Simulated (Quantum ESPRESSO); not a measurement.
Consider Li2O, space group Fm-3m.

```cif
data_structure
_symmetry_space_group_name_H-M 'P 1'
_symmetry_Int_Tables_number 1
_cell_length_a 3.1757
_cell_length_b 3.1757
_cell_length_c 3.1757
_cell_angle_alpha 60.000
_cell_angle_beta 60.000
_cell_angle_gamma 60.000
_cell_volume 22.65
loop_
_atom_site_label
_atom_site_type_symbol
_atom_site_fract_x
_atom_site_fract_y
_atom_site_fract_z
_atom_site_occupancy
Li1 Li 0.75000 0.75000 0.75000 1
Li2 Li 0.25000 0.25000 0.25000 1
O3 O 0.00000 0.00000 0.00000 1
```

Method: DFT LDA, scalar-relativistic, plane waves, PseudoDojo norm-conserving pseudopotentials (Quantum ESPRESSO 7.5). Settings: cutoff 84 Ry, 8×8×8 k-mesh, fixed occupations, 4×4×4 q-mesh, acoustic sum rule “simple”, DOS mesh 17×17×17.

Tetrahedra.

Q: What does the calculation give for the phonon density of states against wavenumber?

The area under the curve counts the modes: 9.0, against 3 × 3 = 9. The top quarter of the spectrum is 91 % motion of Li, the lightest element. Distinct peaks of the phonon density of states (total) stand at 285, 325, 415, 470 and 620 cm⁻¹; the one at 470 cm⁻¹ is strongest.

The phonon density of states has structure finer than the step of the table below, so its rows give means over 25 cm⁻¹, whole bins alone (the curve runs from 0 to 755 cm⁻¹). Peaks (cm⁻¹: height): total 285.0: 0.0284, 325.0: 0.0225, 370.0: 0.0186, 415.0: 0.0335, 470.0: 0.0385, 530.0: 0.0187, 620.0: 0.0220; Li 285.0: 0.0205, 300.0: 0.0168, 325.0: 0.0131, 485.0: 0.0167, 505.0: 0.0155, 530.0: 0.0170, 620.0: 0.0212; O 325.0: 0.00944, 415.0: 0.0209, 450.0: 0.0180, 470.0: 0.0222.

Tetrahedra. Phonon density of states against wavenumber; means over each step; values in 1/cm⁻¹/cell:

| wavenumber (cm⁻¹) | total | Li | O |
| --- | --- | --- | --- |
| 25 | 2.2e-5 | 1.0e-5 | 1.0e-5 |
| 50 | 1.4e-4 | 6.5e-5 | 7.7e-5 |
| 75 | 4.3e-4 | 2.0e-4 | 2.3e-4 |
| 100 | 8.2e-4 | 3.8e-4 | 4.4e-4 |
| 125 | 0.00134 | 6.2e-4 | 7.2e-4 |
| 150 | 0.00203 | 9.5e-4 | 0.00108 |
| 175 | 0.00297 | 0.00141 | 0.00157 |
| 200 | 0.00421 | 0.00202 | 0.00219 |
| 225 | 0.00595 | 0.00292 | 0.00303 |
| 250 | 0.00869 | 0.00446 | 0.00423 |
| 275 | 0.0201 | 0.0136 | 0.00647 |
| 300 | 0.0236 | 0.0149 | 0.00871 |
| 325 | 0.0174 | 0.0102 | 0.00727 |
| 350 | 0.00929 | 0.00516 | 0.00413 |
| 375 | 0.0166 | 0.00802 | 0.00857 |
| 400 | 0.0171 | 0.00704 | 0.0100 |
| 425 | 0.0285 | 0.0115 | 0.0170 |
| 450 | 0.0300 | 0.0145 | 0.0155 |
| 475 | 0.0309 | 0.0158 | 0.0152 |
| 500 | 0.0172 | 0.0133 | 0.00388 |
| 525 | 0.0145 | 0.0132 | 0.00129 |
| 550 | 0.0139 | 0.0134 | 4.7e-4 |
| 575 | 0.0163 | 0.0160 | 2.9e-4 |
| 600 | 0.0171 | 0.0165 | 5.7e-4 |
| 625 | 0.0171 | 0.0164 | 6.7e-4 |
| 650 | 0.00870 | 0.00806 | 6.4e-4 |
| 675 | 0.0108 | 0.00936 | 0.00147 |
| 700 | 0.0113 | 0.00942 | 0.00183 |
| 725 | 0.00957 | 0.00755 | 0.00202 |

Wall times in the study that this comes from, which may hold more runs than are used here (LDA, Li2O, 3 atoms, k-mesh 8×8×8, cutoff 84 Ry), on shared hosts:

| program | run | q-mesh | hardware | wall time |
| --- | --- | --- | --- | --- |
| Quantum ESPRESSO's pw.x | SCF | – | 4 MPI ranks of Arm Neoverse V1 | 3.5 s |
| Quantum ESPRESSO's ph.x | phonons by linear response | 4×4×4 | 4 MPI ranks of Arm Neoverse V1 | 22 min |
| Quantum ESPRESSO's matdyn.x | phonon density of states | 4×4×4 | 1 thread of Arm Neoverse V1 | 20 s |

Each time is that of one step. Some steps read the files of earlier runs, which need not all be listed here.

[Host names and launcher messages were left out of these logs when they were recorded.]

[Logs are printed without paths, hosts, clocks, repeated set-up lines and the standing remarks that a program may print on its own settings, such as how far it seeks lower states.]

[Hosts, paths, dates, database ids (printed as entryN), source tags and the programs' standing remarks are cut or masked in the printed files.]
